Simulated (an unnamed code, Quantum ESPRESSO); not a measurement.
# Monolayer H-MoTe2: surface electronic structure, part 3 of 7

How far below the vacuum do the levels of monolayer H-MoTe2 lie, and where along the normal do they sit?

From the literature, measured:
- Band energy, valence band maximum at K minus valence band top at Gamma: 0.615 eV (ARPES (He I, 21.2 eV); pristine exfoliated monolayer, measured at 30-40 K). “Direct Measurement of the Electronic Structure and band gap nature of atomic-layer-thick 2H-MoTe2”, 2020, arxiv:2001.05894.
- Spin–orbit splitting, valence band spin splitting at K: 212 meV (ARPES, Gaussian fit of EDC; pristine exfoliated monolayer, measured at 30-40 K). “Direct Measurement of the Electronic Structure and band gap nature of atomic-layer-thick 2H-MoTe2”, 2020, arxiv:2001.05894.

The unnamed code and Quantum ESPRESSO 7.5; DFT, LDA, plane-wave PAW, default files, scalar-relativistic (the session's first sound run).

So far, gap on the k-mesh (eV): step 2 (the crystal that the slab is cut from) 1.04.

**4. With spin–orbit coupling**

This step: DFT, LDA, plane-wave PAW, default files, with spin-orbit coupling (unnamed code).

Spin–orbit coupling splits and shifts levels of heavy atoms, so the bands are solved again with spinors.

Input file input.yaml:

```yaml
crystal:
  lattice:
    - [3.5602328138, 0.0, 0.0]
    - [-1.7801164069, 3.0832520602, 0.0]
    - [0.0, 0.0, 18.5799740004]
  atoms:
    - { symbol: Te, position: [0.3333333333, 0.6666666667, 0.5942306203] }
    - { symbol: Mo, position: [0.0, 0.0, 0.5] }
    - { symbol: Te, position: [0.3333333333, 0.6666666667, 0.4057693797] }
kpoints:
  mp_grid: { grid: [12, 12, 1] }
  band_path:
    path:
      - [0.3333333333333, 0.3333333333333, 0.0]
      - [0.0, 0.0, 0.0]
      - [0.5, 0.0, 0.0]
      - [0.3333333333333, 0.3333333333333, 0.0]
    npoints: 20
scf:
  occupations: { method: fermi_dirac, width: 0.02 }
  n_extra_bands: 16
hamiltonian:
  xc: lda
  pseudopotentials: { kind: paw_fr }
output:
  forces: true
  write_potential: true
  volumetric_format: []
  fatbands: true
magnetization:
  noncollinear: true
  spin_orbit: true
```

Launch:

```
> dft run input.yaml --threads 4 --pin off --max-ram 12288MiB --backend cpu --events-out ev --progress --plain --runs-dir out
```

Numbers of over 12 decimals in the logs are rounded to 6 here.

The program printed:

```text
[...]
non-collinear run that drives no moment, with spin-orbit: no starting moment large enough to seed its density (crystal.atoms[].spin), no starting occupations that ask for one, no magnetisation constraint and no magnetic field, so the semilocal B_xc is pinned to zero
Crystal: 3 atoms, lattice volume = 203.954 Å³
Basis set: ecut = 420 eV, 3945 PW (Γ)
Bands: 62, of which v1, the nominal top of the filled ones, is band 46 counted from 1 (45 counted from 0)
Symmetry: 12 space group operations + 12 with time reversal
[...]
k-points: 19 of 144 (time reversal used)
Projection manifold: j_resolved (fully-relativistic pseudo-atomic orbitals)
[...]
SCF iter   1: F=—  HF=-18505.024725 eV  |F-HF|=—  |Δ(HF+E_count)|=         —  Δρ=3.13e-2  dr2=2.69e0  dr2_m=0.00e0 (ungated)  ethr=3.10e-3  |M|=0.00e0 ∫|m|=0.00e0 μB  |m|>n=0.0e0 m-floor=0.0e0 τ_xc=0.0e0  β_m=0.30  ⟨swp⟩=10.7  Hψ=6971  notcnv=0  defer=39
[...]
spin=Noncollinear: Resta preconditioning applied to the charge; magnetization (m_x, m_y, m_z) channels mix plain (no charge-response kernel on spin).
SCF iter   2: F=—  HF=-18504.472239 eV  |F-HF|=—  |Δ(HF+E_count)|=   5.52e-1  Δρ=1.36e-2  dr2=8.42e-1  dr2_m=0.00e0 (ungated)  ethr=3.10e-3  |M|=0.00e0 ∫|m|=0.00e0 μB  |m|>n=0.0e0 m-floor=0.0e0 τ_xc=0.0e0  β_m=0.34  ⟨swp⟩=2.3  Hψ=1756  notcnv=0  defer=163
[...]
SCF iter   9: F=-18504.248358 eV  HF=-18504.248358 eV  |F-HF|=5.46e-11  |Δ(HF+E_count)|=   3.23e-8  Δρ=8.35e-7  dr2=3.37e-9  dr2_m=0.00e0 (ungated)  ethr=2.17e-10  |M|=0.00e0 ∫|m|=0.00e0 μB  |m|>n=0.0e0 m-floor=0.0e0 τ_xc=0.0e0  ⟨swp⟩=21.4  Hψ=10044  notcnv=0
SCF 1 converged in 9 iterations: F = -18504.248358 eV  dr2 = 3.37e-9
[...]
SCF converged after 9 iterations
Magnetization: |M| = 0.0000 μB,  M = (+0.0000, +0.0000, +0.0000) μB
Absolute magnetization: 0.0000 μB (∫|m|)
  site 0: m = (+0.0000, +0.0000, +0.0000) μB, |m| = 0.0000 μB  (R = 1.11 Å)
  site 1: m = (+0.0000, +0.0000, +0.0000) μB, |m| = 0.0000 μB  (R = 1.11 Å)
  site 2: m = (+0.0000, +0.0000, +0.0000) μB, |m| = 0.0000 μB  (R = 1.11 Å)
Free energy (F): -18504.248358 eV
[...]
Internal energy: -18504.248358 eV  (E = F + TS)
E sigma→0 (E₀):  -18504.248358 eV
Fermi energy:    1.614571 eV
[...]
--- Forces (eV/Å), atoms counted from 1 ---
  atom   1  Te    -0.00000000    -0.00000000     0.13745914
  atom   2  Mo     0.00000000     0.00000000     0.00000000
  atom   3  Te     0.00000000    -0.00000000    -0.13745914
  max |Σ_I F_I| component: 4.63e-18 eV/Å
--- Band table (eV; the first three rows and the last of 19) ---
  k-point 0: bands = [... 42 lower, 0.2374, 0.2374, 0.8364, 0.8364, 3.8404, 3.8404, 4.2138, 4.2138, ... 12 higher]
  k-point 1: bands = [... 42 lower, 0.3294, 0.3294, 0.8204, 0.8204, 3.6660, 3.6660, 3.8540, 3.8540, ... 12 higher]
  k-point 2: bands = [... 42 lower, 0.3734, 0.3734, 0.7120, 0.7120, 3.1340, 3.1340, 3.3063, 3.3063, ... 12 higher]
  k-point 18: bands = [... 42 lower, -0.5022, -0.4777, 0.9613, 1.1849, 2.0476, 2.0810, 3.1512, 3.2157, ... 12 higher]
```

The job ended after 34 s (4 threads of Intel Xeon 6975P-C (Granite Rapids), shared host; peak memory 1.4 GiB; 2.2 min of CPU time).

Numbers from this step:

```
free energy                                                         : -18504.2484 eV
Fermi energy                                                        : 1.615 eV
gap on the k-mesh                                                   : 0.8627 eV
gap on the path                                                     : 0.8627 eV
least direct gap on the path                                        : 0.8627 eV
valence top on path                                                 : 0 eV
ionisation potential, upper face                                    : 5.129 eV
upper vacuum level less the lowest empty level (Kohn–Sham affinity) : 4.266 eV
ionisation potential, lower face                                    : 5.129 eV
```

Electronic bands along the path, in eV, zero at the valence-band maximum; v1 is the highest filled band, c1 the lowest empty one:

```
  point     v4     v3     v2     v1    c1    c2    c3    c4
      K  -1.69  -1.66  -0.22   0.00  0.86  0.90  1.97  2.03
halfway  -1.03  -0.66  -0.62  -0.58  1.30  1.41  1.71  1.81
      Γ  -0.95  -0.95  -0.35  -0.35  2.65  2.65  3.03  3.03
halfway  -0.99  -0.99  -0.76  -0.76  1.53  1.53  2.08  2.08
      M  -0.79  -0.79  -0.46  -0.46  1.26  1.26  1.64  1.64
halfway  -1.50  -1.50  -0.41  -0.22  1.22  1.23  1.86  1.96
      K  -1.69  -1.66  -0.22   0.00  0.86  0.90  1.97  2.03
```

Side by side:

```csv
quantity,this run,base run,difference
"ionisation potential, upper face (eV)",5.129,5.269,-0.140
upper vacuum level less the lowest empty level (Kohn–Sham affinity) (eV),4.2663,4.2698,-0.00350
gap on the k-mesh (eV),0.86269,0.99916,-0.136
```

One result that differs is the gap on the k-mesh, 0.863 eV against 0.999 eV.

**5. With PBEsol**

This step: DFT, PBEsol, plane-wave PAW, default files, scalar-relativistic (unnamed code).

The run is repeated with PBEsol on the same cell, to see how much the levels hang on the functional.

Input file input.yaml:

```yaml
crystal:
  lattice:
    - [3.5602328138, 0.0, 0.0]
    - [-1.7801164069, 3.0832520602, 0.0]
    - [0.0, 0.0, 18.5799740004]
  atoms:
    - { symbol: Te, position: [0.3333333333, 0.6666666667, 0.5942306203] }
    - { symbol: Mo, position: [0.0, 0.0, 0.5] }
    - { symbol: Te, position: [0.3333333333, 0.6666666667, 0.4057693797] }
kpoints:
  mp_grid: { grid: [12, 12, 1] }
scf:
  occupations: { method: fermi_dirac, width: 0.02 }
  n_extra_bands: 8
hamiltonian:
  xc: pbesol
  pseudopotentials: { kind: paw }
output:
  forces: true
  write_potential: true
  volumetric_format: []
  eigenstates:
    kpoints:
      - [0.33333333, 0.33333333, 0.0]
      - [0.31666667, 0.31666667, 0.0]
      - [0.3, 0.3, 0.0]
      - [0.28333333, 0.28333333, 0.0]
      - [0.26666667, 0.26666667, 0.0]
      - [0.25, 0.25, 0.0]
      # [... 40 more points ...]
      - [0.36666667, 0.26666667, 0.0]
      - [0.35, 0.3, 0.0]
    e_range: [-8.0, 6.0]
    unfold:
      supercell_matrix: [[1, 0, 0], [0, 1, 0], [0, 0, 1]]
      layers:
        axis: 3
        edges: [0.190484, 0.429327, 0.467707, 0.532293, 0.570673, 0.809516]
```

The program printed:

```text
[...]
Crystal: 3 atoms, lattice volume = 203.954 Å³
Basis set: ecut = 420 eV, 3945 PW (Γ), exchange–correlation on 48×48×250 points (8 copies of the dense FFT grid, shifted against one another)
Bands: 31, of which v1, the nominal top of the filled ones, is band 23 counted from 1 (22 counted from 0)
Symmetry: 12 space group operations
[...]
k-points: 19 of 144 (time reversal used)
[...]
SCF iter   1: F=—  HF=-18701.234389 eV  |F-HF|=—  |Δ(HF+E_count)|=         —  Δρ=3.32e-3  dr2=1.02e-2  ethr=1.77e-3  ⟨swp⟩=10.3  Hψ=3126  notcnv=0
[...]
SCF iter   8: F=-18701.238800 eV  HF=-18701.238800 eV  |F-HF|=4.44e-9  |Δ(HF+E_count)|=   8.07e-8  Δρ=1.03e-6  dr2=2.19e-9  ethr=1.72e-10  ⟨swp⟩=10.5  Hψ=3924  notcnv=0
SCF 1 converged in 8 iterations: F = -18701.238800 eV  dr2 = 2.19e-9
[...]
SCF converged after 8 iterations
an eigenvalue changed by more than its tolerance at an iteration that met the thresholds in force, so the SCF went on 1 time: the last check found none over its tolerance
Free energy (F): -18701.238800 eV
[...]
Internal energy: -18701.238800 eV  (E = F + TS)
E sigma→0 (E₀):  -18701.238800 eV
Fermi energy:    1.740276 eV
[...]
--- Forces (eV/Å), atoms counted from 1 ---
  atom   1  Te    -0.00000000    -0.00000000     0.38565304
  atom   2  Mo     0.00000000     0.00000000     0.00000000
  atom   3  Te     0.00000000    -0.00000000    -0.38565304
  max |Σ_I F_I| component: 1.39e-17 eV/Å
--- Band table (eV; the first three rows and the last of 19) ---
  k-point 0: bands = [... 19 lower, -0.2250, 0.2810, 0.2810, 0.9746, 4.3740, 4.3740, 4.7182, 4.7182, ... 4 higher]
  k-point 1: bands = [... 19 lower, -0.4921, 0.1538, 0.4802, 0.9534, 3.9972, 4.1812, 4.4701, 4.5073, ... 4 higher]
  k-point 2: bands = [... 19 lower, -0.2678, -0.1581, 0.5536, 0.8323, 3.3671, 3.5217, 4.0192, 4.6857, ... 4 higher]
  k-point 18: bands = [... 19 lower, -1.6966, -1.5716, -0.3199, 1.2385, 2.2419, 3.3506, 3.8519, 5.4517, ... 4 higher]
```

The job ended after 5.7 s (4 threads; peak memory 0.59 GiB).

This step gave:

| Property | Result |
| --- | --- |
| free energy | -18701.2388 eV |
| Fermi energy | 1.740 eV |
| gap on the k-mesh | 1.003 eV |
| ionisation potential, upper face | 5.074 eV |
| upper vacuum level less the lowest empty level (Kohn–Sham affinity) | 4.071 eV |
| ionisation potential, lower face | 5.074 eV |

A(k,E), total over k along the path and E. Zero: valence-band maximum.

Ten even steps from '_' (0.03 eV⁻¹) to '@' (3.31 eV⁻¹), each cell a mean:
```
------::::............::--::..........::----**##++==--------
____....::--------==++%%@@%%++====----::::--++++**==::..____
....________....::++@@@@%%@@@@**--....::--::......--::......
==++==----::::--**##++......==##****++--....____....--**++==
----++++++**##%%**--..________::++++++++==--------====------
::::--++++++==--..______________..::----==++++++++====--::..
--::..........____________________________............::----
::....______________________________________________......::
--------::::::::--==============--::......::----------------
__....::==******++++**************************++==::......__
::::------::--====++++**####********####**++==--++++--::::..
--::....::------**##@@@@@@@@@@**++====--::::::::::--==::----
......--==--==++++**==::::::==**++::::--------------==--....
**##%%##++==++++==::__________..==++--........::::--==**##**
--++++==++##++--..______________..--++**==----------======--
==--::--==--::..__________________..::--==--............--==
##****====--::----::..______....--------::------------==**##
::::::::..______..::----------::..____..::--::..::::--==--::
__________________________________________..------::..______
____________________________________________________________
____________________________________________________________
____________________________________________________________
```
Columns: k along the path (Å⁻¹) from 0 to 2.78; rows upwards: E (eV) from -7.20 to 4.24.

Peaks of A(k,E) at the labelled points: for each region the eleven nearest the zero at most, each over 6 % of that point's highest, and the highest may be left out; weight and spread sum the levels within three half widths or 0.3 eV, so near peaks share levels. Peaks of the spectral function, the first 40 of 75 rows:

```
point  weight on  E (eV)  A (1/eV)  weight near the peak  rms spread of levels (eV)
    K      total    -4.4     2.832                     2                      0.094
    K      total    -3.8     2.084                     2                      0.262
    K      total   -2.88     3.081                     2                      0.063
    K      total   -1.56     1.741                     1                          0
    K      total       0     1.736                     1                          0
    K      total       1     1.765                     1                          0
    K      total    2.12     1.919                     2                      0.251
    K      total     2.6     1.902                     2                      0.251
    K      total    4.22     1.763                     1                          0
    K        top   -4.36     0.791                 0.828                      0.297
    K        top    -3.8     0.581                 0.584                      0.262
    K        top   -2.86     0.964                  0.63                      0.061
    K        top   -1.56     0.428                 0.246                          0
    K        top       0      0.15                 0.081                          0
    K        top       1     0.072                 0.028                          0
    K        top    2.12     0.394                 0.315                      0.224
    K        top    2.58     0.204                 0.315                      0.224
    K        top    4.22     0.256                 0.137                          0
    K     middle   -4.48     0.375                 0.242                      0.086
    K     middle    -3.8     0.356                 0.246                      0.238
    K     middle   -2.94     0.669                 0.404                      0.034
    K     middle   -1.56     0.437                 0.244                          0
    K     middle       0     1.203                 0.716                          0
    K     middle       1     1.107                 0.641                          0
    K     middle    2.12      0.79                  1.04                       0.24
    K     middle     2.6      1.19                  1.04                       0.24
    K     middle    4.22     0.694                 0.395                          0
    Γ      total   -4.96     1.625                     1                          0
    Γ      total    -1.8      3.81                     3                      0.163
    Γ      total   -0.96     3.712                     3                      0.239
    Γ      total   -0.28     1.966                     1                          0
    Γ      total    3.16     4.132                     4                      0.172
    Γ      total    3.46     4.167                     4                      0.172
    Γ        top   -4.96     0.362                 0.224                          0
    Γ        top   -1.46     0.625                 0.676                      0.314
    Γ        top   -0.98     0.441                 0.528                      0.247
    Γ        top   -0.28     0.314                 0.164                          0
    Γ        top    3.16     1.265                 1.246                      0.172
    Γ        top    3.46     1.306                 1.246                      0.172
    Γ     middle   -4.96     0.627                 0.386                          0
```

From the valence-band maximum. Table of planar mean, electrostatic potential by z:

z (Å), planar mean, electrostatic potential (eV) and a bar from the least value:
```
      0.0        5.1 ##############################
      0.5        5.1 ##############################
      1.0        5.1 ##############################
      1.5        5.1 ##############################
      2.0        5.1 ##############################
      2.5        5.1 ##############################
      3.0        5.1 ##############################
      3.5        5.1 ##############################
      4.0        5.1 ##############################
      4.5        5.1 ##############################
      5.0        5.0 ##############################
      5.5        4.9 ##############################
      6.0        4.2 ############################
      6.5        1.3 ########################
      7.0       -2.9 #################
      7.5        0.4 ######################
      8.0       -3.5 ################
      8.5       -5.5 ############
      9.0      -11.8 ##
      9.5      -12.8 
     10.0       -6.1 ###########
     10.5       -4.1 ###############
     11.0        0.5 ######################
     11.5       -2.5 #################
     12.0        0.4 ######################
     12.5        4.0 ############################
     13.0        4.8 ##############################
     13.5        5.0 ##############################
     14.0        5.1 ##############################
     14.5        5.1 ##############################
     15.0        5.1 ##############################
     15.5        5.1 ##############################
     16.0        5.1 ##############################
     16.5        5.1 ##############################
     17.0        5.1 ##############################
     17.5        5.1 ##############################
     18.0        5.1 ##############################
```

Levels are drawn here with a half width of 0.2 eV, so heights of A(k,E) don't compare between steps with other widths.

Side by side:

| quantity | this run | base run | difference |
| --- | --- | --- | --- |
| ionisation potential, upper face (eV) | 5.074 | 5.269 | -0.195 |
| upper vacuum level less the lowest empty level (Kohn–Sham affinity) (eV) | 4.0706 | 4.2698 | -0.199 |
| gap on the k-mesh (eV) | 1.0034 | 0.99916 | 0.00424 |

The two runs differ clearly in the upper vacuum level less the lowest empty level (Kohn–Sham affinity): 4.07 eV against 4.27 eV.

(Continued in part 4 of 7.)

[Logs are printed without paths, hosts, clocks, repeated set-up lines and the standing remarks that a program may print on its own settings, such as how far it seeks lower states.]

[Hosts, paths, dates, database ids (printed as entryN), source tags and the programs' standing remarks are cut or masked in the printed files.]

[Maps of the electrostatic potential energy from the unnamed code leave out the sawtooth potential of an applied field or a dipole correction, so their vacuum need not be flat; work functions include it.]
